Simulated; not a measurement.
# Static dielectric constant and longitudinal phonon frequencies of cubic CsSrF₃ from its three polar modes

The static dielectric constant of an ionic crystal sets the capacitance of a layer and the screening of charged defects. The longitudinal frequencies set the size of the energy quanta that carriers exchange with the polar lattice vibrations. For the cubic perovskite form of CsSrF₃, both follow from three transverse frequencies and their oscillator strengths. How far off is the simpler treatment that takes each mode by itself? The first attempt at that treatment below contains an error, which is found and corrected further on.

The structure comes from a database of computed crystals and need not be the stable polymorph. Its computed phonon dispersion has unstable modes at this or a related level of theory, so the static cubic arrangement is not an energy minimum there. The results describe this reference structure.

| quantity | symbol | value | unit | origin |
| --- | --- | --- | --- | --- |
| volume of the primitive cell | Ω | 106.31 | Å³ | computed [1] |
| electronic dielectric constant along this axis | ε_∞ | 2.288 | – | computed [1] |
| transverse frequency of polar mode 1 | ω_1 | 22.11 | cm⁻¹ | computed [1] |
| oscillator strength of mode 1, the squared mode charge (Σ Z* e/√M)² | S_1 | 0.07469 | e²/u | computed [1] |
| transverse frequency of polar mode 2 | ω_2 | 119.8 | cm⁻¹ | computed [1] |
| oscillator strength of mode 2, the squared mode charge (Σ Z* e/√M)² | S_2 | 0.08115 | e²/u | computed [1] |
| transverse frequency of polar mode 3 | ω_3 | 345.6 | cm⁻¹ | computed [1] |
| oscillator strength of mode 3, the squared mode charge (Σ Z* e/√M)² | S_3 | 0.1902 | e²/u | computed [1] |

[1] Computed: unnamed code, DFT PBEsol, scalar-relativistic, plane waves, PAW; PAW set soft_1.

Constants: e = 1.6022×10⁻¹⁹ C; u = 1.6605×10⁻²⁷ kg; e^2/4πε_0 = 14.4 eV Å; c = 2.9979×10⁸ m/s.

The runs behind the computed values (settings):

| task | program | k mesh | cutoff | occupations | volume an atom (Å³) | gap on the mesh (eV) |
| --- | --- | --- | --- | --- | --- | --- |
| phonons by linear response | unnamed code | 6×6×6 | 420 eV | fixed | 21.261 | 6.30 |

## From the equation of motion to ε(ω)

Let Q_j be the mass-weighted amplitude of polar mode j and p_j = Σ Z* e/√M its mode charge. In the harmonic approximation, without damping, a macroscopic field E drives it as

Q̈_j = −ω_j² Q_j + p_j E

For fields varying as cos ωt this gives

Q_j = p_j E/(ω_j² − ω²)

With Ω the cell volume, the polarisation is the electronic part plus the dipoles of the modes:

P = ε₀(ε∞ − 1)E + Σ p_j Q_j/Ω

The electrons are taken to follow at once, which is safe for vibrations far below the gap. Inserting Q_j into D = ε₀E + P = ε₀ε(ω)E gives

ε(ω) = ε∞ + Σ Ω_j²/(ω_j² − ω²), with Ω_j² = p_j²/(ε₀Ω) = S_j e²/(ε₀Ωu)

Here Ω_j, with an index, is the ionic plasma frequency of a mode. At ω = 0,

ε(0) = ε∞ + Σ Ω_j²/ω_j²

In a longitudinal wave D lies along the wavevector. Without free charge its divergence vanishes, so D = 0 while E is not zero. The longitudinal frequencies are therefore the zeros of ε(ω).

Write x = ω² and multiply ε/ε∞ by Π(ω_j² − x). The result is a cubic polynomial whose roots are the ω_Lj²:

Π(ω_j² − x) + Σ_j (Ω_j²/ε∞) Π_k≠j(ω_k² − x) = Π(ω_Lj² − x)

Comparing the coefficients of x², and then setting x = 0, gives

Σ ω_Lj² = Σ ω_j² + Σ Ω_j²/ε∞

Π(ω_Lj/ω_j)² = ε(0)/ε∞

The second line is the generalised Lyddane-Sachs-Teller relation.

## The static constant

In wavenumbers, Ω_j² = K S_j/Ω, where

K = e²/[ε₀ u Å³ (2πc)²]

K = 4π × 14.4 eV Å × 1.6022×10⁻¹⁹ J/eV / [1.6605×10⁻²⁷ kg × 10⁻²⁰ m²/Å² × (2π × 2.9979×10¹⁰ cm/s)²]

K = 4.9210×10⁷ cm⁻² Å³ u/e²

The three modes then have

Ω₁² = 4.9210×10⁷ × 0.07469/106.31 = 34570 cm⁻²

Ω₂² = 4.9210×10⁷ × 0.08115/106.31 = 37560 cm⁻²

Ω₃² = 4.9210×10⁷ × 0.1902/106.31 = 88040 cm⁻²

and the static constant is

ε(0) = 2.288 + 34570/22.11² + 37560/119.8² + 88040/345.6²

ε(0) = 2.288 + 70.72 + 2.617 + 0.7371 = 76.36

## The strongest mode by itself

Mode 3 has the largest oscillator strength. In a longitudinal wave its dipoles create a field that opposes the displacement and stiffens the mode. The surrounding crystal screens this field, so Ω₃² is divided by a dielectric constant. Taking the constant just found,

ω_L3 (alone) = √(345.6² + 88040/76.36) = 347.3 cm⁻¹

The Lyddane-Sachs-Teller relation offers a check. If mode 3 were the only polar mode, the static constant would be 2.288 + 0.7371, and (ω_L/ω)² would have to equal (2.288 + 0.7371)/2.288, about 1.3. The value found gives (347.3/345.6)², about 1.0. Something is wrong.

The fault is the screening. For one mode, D = 0 reads

ε₀ε∞E + pQ/Ω = 0, so E = −pQ/(ε₀ε∞Ω)

The ionic dipole already stands in this equation as pQ/Ω. Using ε(0) counts it again as part of the medium, and brings in the other two modes as well. A mode alone is screened only by the electrons:

ω_L² = ω² + Ω²/ε∞

ω_L3 (alone) = √(345.6² + 88040/2.288) = 397.4 cm⁻¹

Now (397.4/345.6)² is about 1.3, as required.

## All three modes in one field

Between two transverse frequencies ε(ω) rises steadily from −∞ to +∞, and above the highest it rises from −∞ to ε∞. Exactly one zero therefore lies above each transverse frequency and below the next. Evaluating ε(ω) at trial frequencies in each interval brackets the sign changes.

ε(ω) a little below and above each zero (arithmetic):

| zero | ω below (cm⁻¹) | ε | ω above (cm⁻¹) | ε |
| --- | --- | --- | --- | --- |
| 1 | 70.720 | −0.58687 | 74.720 | 0.55843 |
| 2 | 175.74 | −0.12703 | 179.74 | 0.11994 |
| 3 | 407.15 | −0.069419 | 411.15 | 0.065277 |

Each bracket is halved repeatedly, keeping the half in which the sign changes, until the frequency is settled:

ω_L1 = 72.72 cm⁻¹, ω_L2 = 177.7 cm⁻¹, ω_L3 = 409.2 cm⁻¹

The product relation confirms the set:

2.288 × (72.72/22.11 × 177.7/119.8 × 409.2/345.6)² = 76.34

This agrees with ε(0) within rounding. From each transverse frequency up to its zero ε is negative, and the crystal reflects strongly.

| quantity | estimate | reference | unit | estimate less reference |
| --- | --- | --- | --- | --- |
| strongest mode taken alone, against the diagonalisation of the dynamical matrix with the macroscopic field (longitudinal mode next above it) | 397.4 | 409.2 (a) | cm⁻¹ | −12 (−2.9 %) |
| highest zero of ε(ω), against the diagonalisation of the dynamical matrix with the macroscopic field | 409.2 | 409.2 (a) | cm⁻¹ | 0 (+0.0 %) |
| static dielectric constant, against the relaxed-ion tensor of the same run | 76.36 | 76.37 (a) | – | −0.010 (−0.0 %) |

(a) Full calculation, as in [1].

The reference for the frequencies is a diagonalisation of the dynamical matrix with the macroscopic field; for ε(0) it is the relaxed-ion tensor. Both come from the same density-functional run as the input. Agreement of the highest zero and of ε(0) with them therefore checks units and bookkeeping, not the crystal physics.

## What the isolated mode misses

Against the full diagonalisation, the isolated estimate for mode 3 is 12 cm⁻¹, or 2.9 %, too low. Rearranging ε(ω_L) = 0 shows why:

ω_L² = ω_j² + Ω_j²/[ε∞ + Σ_k≠j Ω_k²/(ω_k² − ω_L²)]

The bracket is the screening that mode j really feels. At ω_L3 the two lower modes are driven above their resonances and move against the field. Each takes roughly 0.2 off ε∞, which accounts for the whole miss.

For mode 2 the isolated formula comes within roughly 1 % of the second zero of ε(ω), but by cancellation: mode 1 takes roughly 1.1 off the screening and mode 3 adds roughly 1.0.

For mode 1 it fails. Modes 2 and 3 follow the field and raise the screening to roughly 7, so the isolated estimate lies roughly 70 % above the first zero. It even lands above ω₂, where the first zero cannot lie.

## The input that limits the accuracy

The static constant hangs on ω₁. Mode 1 supplies 70.72 of the 76.36, and this part scales as 1/ω₁². At a frequency as low as 22.11 cm⁻¹ the restoring force is weak, so a small error in the computed forces shifts it strongly. Suppose it were wrong by roughly 10 cm⁻¹: the term would more than triple if the true frequency is lower, or roughly halve if it is higher. Thermal motion shifts such a mode too. The value of ε(0) therefore says that the cubic structure is highly polarisable, but its digits should not be taken as a prediction for a real crystal.

The longitudinal frequencies are much safer. With the oscillator strengths and ε∞ held fixed, the sum rule shares a change in ω₁² among the three ω_L². Even letting ω₁ fall to zero in this way would lower ω_L1 by no more than about 5 %, and the other two by far less.

Wall times in the study that this comes from, which may hold more runs than are used here (PBEsol, CsSrF3, 5 atoms, k-mesh 6×6×6, cutoff 420 eV), all on 4 threads of Arm Neoverse V1, shared host:

| run | wall time |
| --- | --- |
| cell relaxation | 3.4 s |
| DFPT phonons and Raman tensors | 1.9 min |

[Starting structures of one or more of these runs were taken from the Materials Project.]
